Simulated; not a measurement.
# Hyperfine shifts in LiMnO2 from spin-polarised DFT

Aim: the shifts that the unpaired electrons of Mn give to the NMR lines of 7Li and 17O in LiMnO2 at 340 K.

Calculated with an electronic-structure code; DFT, PBEsol+U, plane-wave PAW, default files (PAW set soft_2), collinear spin, scalar-relativistic.

### Step 1. The starting structure

It takes space group Pnma (No. 62, orthorhombic). Conventional cell: a = 9.889 Å, b = 2.817 Å, c = 5.198 Å, α = 90.00°, β = 90.00°, γ = 90.00°. Nearest to Mn lie 6 O at 1.93 to 2.36 Å. O has 3 Mn at 1.94 to 2.36 Å and 3 Li at 2.03 Å nearest. Nearest to O lie 3 Mn at 1.93 to 2.21 Å and 3 Li at 2.24 Å. Nearest to Li lie 6 O at 2.03 to 2.24 Å. Farther neighbours and most contacts between anions are not listed.

The cell is a computed entry of the Materials Project; it need not be the form that is stable at ambient conditions. The atoms were relaxed beforehand at this level of theory at fixed cell, with all moments parallel.

### Step 2. Saturated spin state

With all Mn moments parallel, the spin density at each nucleus is that of the fully magnetised paramagnet. A Hubbard U holds the open shell closer to the ion than the plain functional does, which changes how much spin reaches the ligands.

input.yaml reads:

```yaml
crystal:
  lattice:
    - [9.88918575, 0.0, 0.0]
    - [0.0, 2.81654925, 0.0]
    - [0.0, 0.0, 5.19752375]
  atoms:
    - { symbol: Mn, position: [0.1320072166, 0.75, 0.8956203583], spin: 4.0 }
    - { symbol: Mn, position: [0.8679927834, 0.25, 0.1043796417], spin: 4.0 }
    - { symbol: Mn, position: [0.3679927834, 0.25, 0.3956203583], spin: 4.0 }
    - { symbol: Mn, position: [0.6320072166, 0.75, 0.6043796417], spin: 4.0 }
    - { symbol: O, position: [0.980362395, 0.75, 0.2463740765] }
    - { symbol: O, position: [0.019637605, 0.25, 0.7536259235] }
    - { symbol: O, position: [0.480362395, 0.75, 0.2536259235] }
    - { symbol: O, position: [0.519637605, 0.25, 0.7463740765] }
    - { symbol: O, position: [0.237752335, 0.25, 0.0493756137] }
    - { symbol: O, position: [0.762247665, 0.75, 0.9506243863] }
    - { symbol: O, position: [0.262247665, 0.75, 0.5493756137] }
    - { symbol: O, position: [0.737752335, 0.25, 0.4506243863] }
    - { symbol: Li, position: [0.8948346547, 0.75, 0.6013643778] }
    - { symbol: Li, position: [0.1051653453, 0.25, 0.3986356222] }
    - { symbol: Li, position: [0.3948346547, 0.75, 0.8986356222] }
    - { symbol: Li, position: [0.6051653453, 0.25, 0.1013643778] }
magnetization:
  spin_polarized: true
kpoints:
  mp_grid: { grid: [2, 7, 4] }
scf:
  lower_state_search: "off"
  occupations: { method: fermi_dirac, width: 0.02 }
hamiltonian:
  xc: pbesol
  hubbard: [{ species: Mn, l: d, u_eff: 3.9 }]
output:
  efg:
    contact_densities: true
    quadrupole_moments_barn: { Mn: 0.33, O: -0.02558, Li: -0.0401 }
  forces: false
  write_density: true
  write_potential: true
  elf: true
  volumetric_format: npy
```

Launch:

```console
> dft run input.yaml --threads 4 --pin off --max-ram 8192MiB --backend cpu --events-out ev --progress --plain --runs-dir out
```

Numbers of over 12 decimals in the logs are rounded to 6 here.

Output:

```text
[a pick of lines, long numbers rounded; other set-up, energy and force rows are left out]
Functional definition: PBEsol
Crystal: 16 atoms, lattice volume = 144.769 Å³
Basis set: ecut = 420 eV, 2837 PW (Γ)
Symmetry: 8 space group operations
Magnetic group: BNS 62.441 (UNI 539), of the structure as read, at distance tolerance 5.3e-5 Å
k-points: 24 of 56
Functional: x = pbesol(κ = 0.804, μ = 0.123457), c = pbesol(β = 0.046)
SCF iter   1: F=—  HF=-20783.560551 eV  |F-HF|=—  |Δ(HF+E_count)|=         —  Δρ=1.32e-1 (↑1.32e-1 ↓9.19e-2)  dr2=6.33e1  dr2_m=1.38e0  M=15.958 μB ∫|m|=16.523 μB  β_m=0.30  ethr=3.10e-3  ⟨swp⟩=6.0  Hψ=14035  notcnv=0  defer=16
preconditioner: auto → Kerker (q_TF=auto, 2.644 Å⁻¹)  [metal: Δε(μ)=0.033 eV  Ē_g=12.435 eV  σ=0.020 eV  W_gap=0.38  n_scr=50 (ndim 8)  ℏωp=27.6 eV  f_vac=0.000  D(μ)=2.79/eV (n_scr^D=14)]
SCF iter   2: F=—  HF=-20774.611113 eV  |F-HF|=—  |Δ(HF+E_count)|=    8.95e0  Δρ=4.63e-2 (↑4.63e-2 ↓2.30e-2)  dr2=2.39e0  dr2_m=1.10e0  M=16.000 μB ∫|m|=17.090 μB  β_m=0.30  ethr=3.10e-3  ⟨swp⟩=3.0  Hψ=8891  notcnv=0  defer=458
preconditioner: auto → Resta (q_TF=auto, 2.644 Å⁻¹)  ε∞=5.5  [insulator: Δε(μ)=0.168 eV  Ē_g=13.019 eV  σ=0.020 eV  W_gap=0.96  n_scr=50 (ndim 8)  ℏωp=27.6 eV  f_vac=0.000  D(μ)=0.08/eV (n_scr^D=0)  ε∞_Penn≈5.5]
SCF iter   3: F=—  HF=-20774.952326 eV  |F-HF|=—  |Δ(HF+E_count)|=   3.41e-1  Δρ=3.00e-2 (↑3.00e-2 ↓1.93e-2)  dr2=9.74e-1  dr2_m=5.09e-1  M=16.000 μB ∫|m|=17.047 μB  β_m=0.64  ethr=1.99e-3  ⟨swp⟩=2.1  Hψ=4664  notcnv=0  defer=458
SCF iter   4: F=—  HF=-20776.017247 eV  |F-HF|=—  |Δ(HF+E_count)|=    1.06e0  Δρ=1.01e-2 (↑1.01e-2 ↓9.41e-3)  dr2=3.20e-1  dr2_m=1.76e-2  M=16.000 μB ∫|m|=16.868 μB  β_m=0.60  ethr=8.12e-4  ⟨swp⟩=3.0  Hψ=7682  notcnv=0  defer=462
SCF iter   5: F=—  HF=-20776.007042 eV  |F-HF|=—  |Δ(HF+E_count)|=   1.02e-2  Δρ=8.34e-3 (↑8.34e-3 ↓2.34e-3)  dr2=1.09e-1  dr2_m=1.89e-2  M=16.000 μB ∫|m|=16.774 μB  β_m=0.75  ethr=2.67e-4  ⟨swp⟩=3.0  Hψ=7945  notcnv=0  defer=552
SCF iter   6: F=—  HF=-20776.021159 eV  |F-HF|=—  |Δ(HF+E_count)|=   1.41e-2  Δρ=3.60e-3 (↑3.60e-3 ↓2.01e-3)  dr2=2.06e-2  dr2_m=4.33e-3  M=16.000 μB ∫|m|=16.682 μB  β_m=0.74  ethr=9.09e-5  ⟨swp⟩=2.3  Hψ=5293  notcnv=0  defer=552
SCF iter   7: F=—  HF=-20776.022312 eV  |F-HF|=—  |Δ(HF+E_count)|=   1.15e-3  Δρ=1.15e-3 (↑1.15e-3 ↓7.88e-4)  dr2=2.35e-3  dr2_m=6.22e-4  M=16.000 μB ∫|m|=16.641 μB  β_m=0.76  ethr=1.72e-5  ⟨swp⟩=2.4  Hψ=6246  notcnv=0  defer=552
SCF iter   8: F=—  HF=-20776.022722 eV  |F-HF|=—  |Δ(HF+E_count)|=   4.10e-4  Δρ=3.73e-4 (↑3.73e-4 ↓3.57e-4)  dr2=4.70e-4  dr2_m=5.05e-5  M=16.000 μB ∫|m|=16.621 μB  β_m=0.71  ethr=1.96e-6  ⟨swp⟩=2.0  Hψ=6080  notcnv=0  defer=552
SCF iter   9: F=—  HF=-20776.022698 eV  |F-HF|=—  |Δ(HF+E_count)|=   2.37e-5  Δρ=1.07e-4 (↑1.07e-4 ↓1.06e-4)  dr2=1.02e-5  dr2_m=1.24e-5  M=16.000 μB ∫|m|=16.613 μB  β_m=0.80  ethr=3.91e-7  ⟨swp⟩=2.0  Hψ=5125  notcnv=0  defer=552
SCF iter  10: F=—  HF=-20776.022702 eV  |F-HF|=—  |Δ(HF+E_count)|=   4.50e-6  Δρ=4.31e-5 (↑4.31e-5 ↓1.25e-5)  dr2=1.86e-6  dr2_m=6.37e-7  M=16.000 μB ∫|m|=16.610 μB  β_m=0.90  ethr=8.52e-9  ⟨swp⟩=2.1  Hψ=5677  notcnv=0  defer=552
iter 11 met the thresholds in force, and the SCF goes on: an eigenvalue changes by 0.55 meV, over its tolerance of 0.50 meV (output.eigenvalues, Limitations)
SCF iter  11: F=-20776.022703 eV  HF=-20776.022703 eV  |F-HF|=1.63e-8  |Δ(HF+E_count)|=   6.49e-7  Δρ=6.04e-6 (↑6.04e-6 ↓3.70e-6)  dr2=6.68e-8  dr2_m=1.23e-8  M=16.000 μB ∫|m|=16.609 μB  β_m=0.95  ethr=8.33e-11  ⟨swp⟩=9.3  Hψ=17411  notcnv=0
iter 12 met the thresholds in force, and the SCF goes on: an eigenvalue changes by 0.09 meV, over its tolerance of 0.06 meV (output.eigenvalues, Limitations)
SCF iter  12: F=-20776.022703 eV  HF=-20776.022703 eV  |F-HF|=3.90e-9  |Δ(HF+E_count)|=   1.51e-8  Δρ=1.41e-6 (↑1.41e-6 ↓9.95e-7)  dr2=5.87e-9  dr2_m=2.16e-10  M=16.000 μB ∫|m|=16.609 μB  β_m=1.00  ethr=5.57e-11  ⟨swp⟩=1.0  Hψ=10297  notcnv=0
SCF iter  13: F=-20776.022703 eV  HF=-20776.022703 eV  |F-HF|=5.85e-8  |Δ(HF+E_count)|=   1.22e-8  Δρ=4.18e-6 (↑4.18e-6 ↓2.59e-6)  dr2=6.00e-8  dr2_m=1.17e-9  M=16.000 μB ∫|m|=16.609 μB  ethr=4.89e-12  ⟨swp⟩=1.0  Hψ=10585  notcnv=0
SCF 1 converged in 13 iterations: F = -20776.022703 eV  dr2 = 6.00e-8
SCF converged after 13 iterations
an eigenvalue changed by more than its tolerance at an iteration that met the thresholds in force, so the SCF went on 2 times, its first undamped step at iteration 12: the last check found none over its tolerance
Magnetization: 16.0000 μB (68.0000 up, 52.0000 down)
Absolute magnetization: 16.6384 μB (∫|ρ↑−ρ↓|, with the PAW one-centre terms)
Per-site moments (μB) at R_I (Å): [(3.349257, 0.795112), (3.349257, 0.795112), (3.349257, 0.795112), (3.349257, 0.795112), (0.027012, 0.800162), (0.027012, 0.800162), (0.027012, 0.800162), (0.027012, 0.800162), (0.00300763, 0.795112), (0.00300763, 0.795112), (0.00300763, 0.795112), (0.00300763, 0.795112), (0.00156853, 0.837249), (0.00156853, 0.837249), (0.00156853, 0.837249), (0.00156853, 0.837249)]
Free energy (F): -20776.022703 eV
Fermi energy:    10.269019 eV
--- PAW observables at the nuclei: V_zz in 10²¹ V/m², potentials from the cell's mean, atoms counted from 1 ---
  atom   1  Mn V_zz =    -0.996513   η = 0.3775   by run symmetry: allowed   C_q = -7.9515 MHz
            electrostatic potential = -3027.727031 V   contact ρ = 87589.829500 e/Å³   contact ρ_s (e/Å³): all electrons -1.555306, valence +6.901323
  atom   2  Mn V_zz =    -0.996513   η = 0.3775   by run symmetry: allowed   C_q = -7.9515 MHz
            electrostatic potential = -3027.727031 V   contact ρ = 87589.829500 e/Å³   contact ρ_s (e/Å³): all electrons -1.555306, valence +6.901323
  atom   3  Mn V_zz =    -0.996513   η = 0.3775   by run symmetry: allowed   C_q = -7.9515 MHz
            electrostatic potential = -3027.727031 V   contact ρ = 87589.829500 e/Å³   contact ρ_s (e/Å³): all electrons -1.555306, valence +6.901323
  atom   4  Mn V_zz =    -0.996513   η = 0.3775   by run symmetry: allowed   C_q = -7.9515 MHz
            electrostatic potential = -3027.727031 V   contact ρ = 87589.829500 e/Å³   contact ρ_s (e/Å³): all electrons -1.555306, valence +6.901323
  atom   5  O  V_zz =    -3.640532   η = 0.1556   by run symmetry: allowed   C_q = +2.2517 MHz
            electrostatic potential = -623.633855 V   contact ρ = 2142.954697 e/Å³   contact ρ_s (e/Å³): all electrons +0.514069, valence +0.552695
  atom   6  O  V_zz =    -3.640532   η = 0.1556   by run symmetry: allowed   C_q = +2.2517 MHz
            electrostatic potential = -623.633855 V   contact ρ = 2142.954697 e/Å³   contact ρ_s (e/Å³): all electrons +0.514069, valence +0.552695
  atom   7  O  V_zz =    -3.640532   η = 0.1556   by run symmetry: allowed   C_q = +2.2517 MHz
            electrostatic potential = -623.633855 V   contact ρ = 2142.954697 e/Å³   contact ρ_s (e/Å³): all electrons +0.514069, valence +0.552695
  atom   8  O  V_zz =    -3.640532   η = 0.1556   by run symmetry: allowed   C_q = +2.2517 MHz
            electrostatic potential = -623.633855 V   contact ρ = 2142.954697 e/Å³   contact ρ_s (e/Å³): all electrons +0.514069, valence +0.552695
  atom   9  O  V_zz =    -5.441291   η = 0.2160   by run symmetry: allowed   C_q = +3.3656 MHz
            electrostatic potential = -623.620238 V   contact ρ = 2143.578424 e/Å³   contact ρ_s (e/Å³): all electrons +0.881998, valence +0.859199
  atom  10  O  V_zz =    -5.441291   η = 0.2160   by run symmetry: allowed   C_q = +3.3656 MHz
            electrostatic potential = -623.620238 V   contact ρ = 2143.578424 e/Å³   contact ρ_s (e/Å³): all electrons +0.881998, valence +0.859199
  atom  11  O  V_zz =    -5.441291   η = 0.2160   by run symmetry: allowed   C_q = +3.3656 MHz
            electrostatic potential = -623.620238 V   contact ρ = 2143.578424 e/Å³   contact ρ_s (e/Å³): all electrons +0.881998, valence +0.859199
  atom  12  O  V_zz =    -5.441291   η = 0.2160   by run symmetry: allowed   C_q = +3.3656 MHz
            electrostatic potential = -623.620238 V   contact ρ = 2143.578424 e/Å³   contact ρ_s (e/Å³): all electrons +0.881998, valence +0.859199
  atom  13  Li V_zz =    +0.046573   η = 0.7669   by run symmetry: allowed   C_q = -0.0452 MHz
            electrostatic potential = -171.818714 V   contact ρ = 92.987403 e/Å³   contact ρ_s (e/Å³): all electrons +0.019502, valence +0.019338
  atom  14  Li V_zz =    +0.046573   η = 0.7669   by run symmetry: allowed   C_q = -0.0452 MHz
            electrostatic potential = -171.818714 V   contact ρ = 92.987403 e/Å³   contact ρ_s (e/Å³): all electrons +0.019502, valence +0.019338
  atom  15  Li V_zz =    +0.046573   η = 0.7669   by run symmetry: allowed   C_q = -0.0452 MHz
            electrostatic potential = -171.818714 V   contact ρ = 92.987403 e/Å³   contact ρ_s (e/Å³): all electrons +0.019502, valence +0.019338
  atom  16  Li V_zz =    +0.046573   η = 0.7669   by run symmetry: allowed   C_q = -0.0452 MHz
            electrostatic potential = -171.818714 V   contact ρ = 92.987403 e/Å³   contact ρ_s (e/Å³): all electrons +0.019502, valence +0.019338
--- Band table (eV; the first three rows and the last of 48) ---
  k-point 0 ↑: bands = ["-71.9460", "-71.9458", "-71.9441", "-71.9441", "-40.8647", "-40.8640", "-40.8593", "-40.8587", "-40.8066", "-40.8058", "-40.8027", "-40.8019", "-40.6386", "-40.6370", "-40.6229", "-40.6216", "-34.0933", "-34.0930", "-34.0666", "-34.0648", "-9.4734", "-9.0468", "-9.0362", "-8.5605", "-8.1197", "-8.1044", "-8.0782", "-8.0375", "1.8599", "2.0189", "2.0875", "2.2562", "2.9364", "3.0554", "3.0785" [...]
  k-point 1 ↑: bands = ["-71.9459", "-71.9457", "-71.9441", "-71.9441", "-40.8645", "-40.8641", "-40.8593", "-40.8589", "-40.8065", "-40.8059", "-40.8026", "-40.8020", "-40.6384", "-40.6372", "-40.6227", "-40.6218", "-34.0930", "-34.0928", "-34.0658", "-34.0645", "-9.3793", "-9.0550", "-8.9971", "-8.6925", "-8.1766", "-8.1251", "-8.0519", "-8.0192", "1.8778", "2.0734", "2.1548", "2.2198", "3.0315", "3.1542", "3.1751" [...]
  k-point 2 ↑: bands = ["-71.9458", "-71.9458", "-71.9441", "-71.9441", "-40.8643", "-40.8643", "-40.8591", "-40.8591", "-40.8062", "-40.8062", "-40.8023", "-40.8023", "-40.6378", "-40.6378", "-40.6222", "-40.6222", "-34.0927", "-34.0927", "-34.0646", "-34.0646", "-9.1654", "-9.1654", "-8.8965", "-8.8965", "-8.1844", "-8.1844", "-8.0219", "-8.0219", "1.9995", "1.9995", "2.1967", "2.1967", "3.1893", "3.1893", "3.5624" [...]
  k-point 23 ↓: bands = ["-67.6936", "-67.6936", "-67.6931", "-67.6931", "-36.9858", "-36.9858", "-36.9850", "-36.9850", "-36.8819", "-36.8819", "-36.8806", "-36.8806", "-36.0737", "-36.0737", "-36.0695", "-36.0695", "-34.0597", "-34.0597", "-34.0536", "-34.0536", "-8.0768", "-8.0768", "-8.0450", "-8.0450", "-7.9079", "-7.9079", "-7.8875", "-7.8875", "3.7586", "3.7586", "3.8092", "3.8092", "4.3638", "4.3638", "4.4374 [...]
Occupation matrices written to <dir>
```

Elapsed: 9.7 s, on 4 threads of Intel Xeon 6975P-C (Granite Rapids), shared host; peak memory 1 GiB; 36 s of CPU time.

The cell holds 16.00 μB on 4 Mn, so S = 2.00. The contact field is B = (2μ₀/3) μB ρ_s, 7.769 T for 1 e/Å³, and A_iso = γB/(2πS) sums over all ions. The valence part leaves out the polarisation of the shells that the files keep in the core (H has none; for Li and Na most or all inner electrons count as valence):

| site | atom | atoms in cell | links to Mn | field (T) | valence part (T) | A_iso (MHz) |
| --- | --- | --- | --- | --- | --- | --- |
| Li | 13 | 4 | 11 Mn through links of 71 to 177° (18) | 0.152 | 0.150 | 1.25 |
| O(1) | 5 | 4 | bonded to 3 Mn at 1.94 to 2.36 Å | 3.99 | 4.29 | -11.5 |
| O(2) | 9 | 4 | bonded to 3 Mn at 1.93 to 2.21 Å | 6.85 | 6.68 | -19.8 |

Spin density in the ac plane at fractional y = 0.250, with atoms of Mn and O and Li within 0.2 Å of it.

Ten even steps from '_' (-0.1 e/Å³) to '@' (6.5 e/Å³), each cell a mean:
```
________________________________________________________
________________________________________________________
________________________________________________________
________________________________________________________
________________________________________________________
________________________________________________________
__________________......________________________________
__________________--##++..______________________________
________________..++@@++..______________________________
__________________::--::________________________________
______________________________________________......____
______________________________________________--##==..__
____________________________________________..==@@**..__
______________________________________________::==::____
```
Columns run along a (9.9 Å), rows up along c (5.2 Å). Atoms in or near the plane, at fractional coordinates: Mn at (0.87, 0.10), Mn at (0.37, 0.40), O at (0.02, 0.75), O at (0.52, 0.75), O at (0.24, 0.05), O at (0.74, 0.45), Li at (0.11, 0.40), Li at (0.61, 0.10).

### Step 3. Reversing single moments

Above the ordering point the moments are not free: their couplings set the Weiss constant, which scales every shift. Reversing one ion measures these couplings, and shows at once how much of each shift that ion sends.

Edit input.yaml of step 2 so:

```diff
@@ -6,6 +6,6 @@
   atoms:
-    - { symbol: Mn, position: [0.1320072166, 0.75, 0.8956203583], spin: 4.0 }
-    - { symbol: Mn, position: [0.8679927834, 0.25, 0.1043796417], spin: 4.0 }
-    - { symbol: Mn, position: [0.3679927834, 0.25, 0.3956203583], spin: 4.0 }
-    - { symbol: Mn, position: [0.6320072166, 0.75, 0.6043796417], spin: 4.0 }
+    - { symbol: Mn, position: [0.1320072166, 0.75, 0.8956203583], spin: -3.3 }
+    - { symbol: Mn, position: [0.8679927834, 0.25, 0.1043796417], spin: 3.3 }
+    - { symbol: Mn, position: [0.3679927834, 0.25, 0.3956203583], spin: 3.3 }
+    - { symbol: Mn, position: [0.6320072166, 0.75, 0.6043796417], spin: 3.3 }
     - { symbol: O, position: [0.980362395, 0.75, 0.2463740765] }
@@ -37,5 +37 @@
   forces: false
-  write_density: true
-  write_potential: true
-  elf: true
-  volumetric_format: npy
```

Output:

```text
[a pick of lines, long numbers rounded; other set-up, energy and force rows are left out]
[...]
atom   1  Mn V_zz =    +0.945087   η = 0.1470   by run symmetry: allowed   C_q = +7.5412 MHz
[...]
atom   2  Mn V_zz =    -0.989806   η = 0.2826   by run symmetry: allowed   C_q = -7.8980 MHz
[...]
atom   3  Mn V_zz =    +0.909702   η = 0.3349   by run symmetry: allowed   C_q = +7.2588 MHz
[...]
atom   4  Mn V_zz =    -0.994915   η = 0.3533   by run symmetry: allowed   C_q = -7.9388 MHz
[...]
atom   5  O  V_zz =    -3.387937   η = 0.1932   by run symmetry: allowed   C_q = +2.0955 MHz
[...]
atom   6  O  V_zz =    -3.386494   η = 0.2370   by run symmetry: allowed   C_q = +2.0946 MHz
[...]
atom   7  O  V_zz =    -3.704265   η = 0.1910   by run symmetry: allowed   C_q = +2.2912 MHz
[...]
atom   8  O  V_zz =    -3.681393   η = 0.1607   by run symmetry: allowed   C_q = +2.2770 MHz
[...]
atom   9  O  V_zz =    -5.009870   η = 0.1012   by run symmetry: allowed   C_q = +3.0987 MHz
[...]
atom  10  O  V_zz =    -5.437939   η = 0.2184   by run symmetry: allowed   C_q = +3.3635 MHz
[...]
atom  11  O  V_zz =    -4.972529   η = 0.0967   by run symmetry: allowed   C_q = +3.0756 MHz
[...]
atom  12  O  V_zz =    -5.427588   η = 0.2117   by run symmetry: allowed   C_q = +3.3571 MHz
[...]
atom  13  Li V_zz =    +0.047150   η = 0.7667   by run symmetry: allowed   C_q = -0.0457 MHz
[...]
atom  14  Li V_zz =    +0.045704   η = 0.7323   by run symmetry: allowed   C_q = -0.0443 MHz
[...]
atom  15  Li V_zz =    +0.046119   η = 0.7786   by run symmetry: allowed   C_q = -0.0447 MHz
[...]
atom  16  Li V_zz =    +0.047866   η = 0.7779   by run symmetry: allowed   C_q = -0.0464 MHz
[...]
Occupation matrices written to <dir>
```

Run time: 12 s. Hardware: 4 threads; peak memory 0.95 GiB; 43 s of CPU time.

The parallel state has -20776.0227 eV at zero smearing. Each flip reverses one ion with all its periodic images. It gives an energy and, by half the change of the contact field, the share of that set of ions in each shift at 340 K (ppm; atoms of one site can get unlike shares):

| atom reversed | energy (eV) | change (meV) | Li | O(1) | O(2) |
| --- | --- | --- | --- | --- | --- |
| Mn1 | -20776.0048 | 17.9 | 16 / 95 / 223 / 266 | 430 / 787 / 965 / 13600 | 178 / 399 / 2130 / 24200 |

In mean-field theory Θ = ΔE (S + 1) / (6 S k_B): Θ = 52 K. Couplings between an ion and its own images are missing, and in this cell images lie no farther than 1.2 times the shortest distance between magnetic ions, so couplings that may matter are lost and this Θ is not relied on. Θ = 0 is used for the shifts.

### Step 4. Other levels of theory

Spin transfer to the ligands hangs on how far the functional delocalises the open shell, so other levels show how much the fields depend on it.

Contact fields (T) with all moments parallel; times on 4 threads of Intel Xeon 6975P-C (Granite Rapids), shared host.

| level | moment (μB) | time | Li | O(1) | O(2) |
| --- | --- | --- | --- | --- | --- |
| PBEsol +U Mn 3.9 eV | 16.00 | 9.7 s | 0.152 | 3.99 | 6.85 |
| LDA +U Mn 3.9 eV | 16.00 | 7.4 s | 0.146 | 3.54 | 6.47 |
| PBEsol +U Mn 2.5 eV | 16.00 | 7.6 s | 0.175 | 4.54 | 7.73 |

[end of part 1 of 2]

[Logs are printed without paths, hosts, clocks, repeated set-up lines and the standing remarks that a program may print on its own settings, such as how far it seeks lower states.]

[Hosts, paths, dates, database ids (printed as entryN), source tags and the programs' standing remarks are cut or masked in the printed files.]
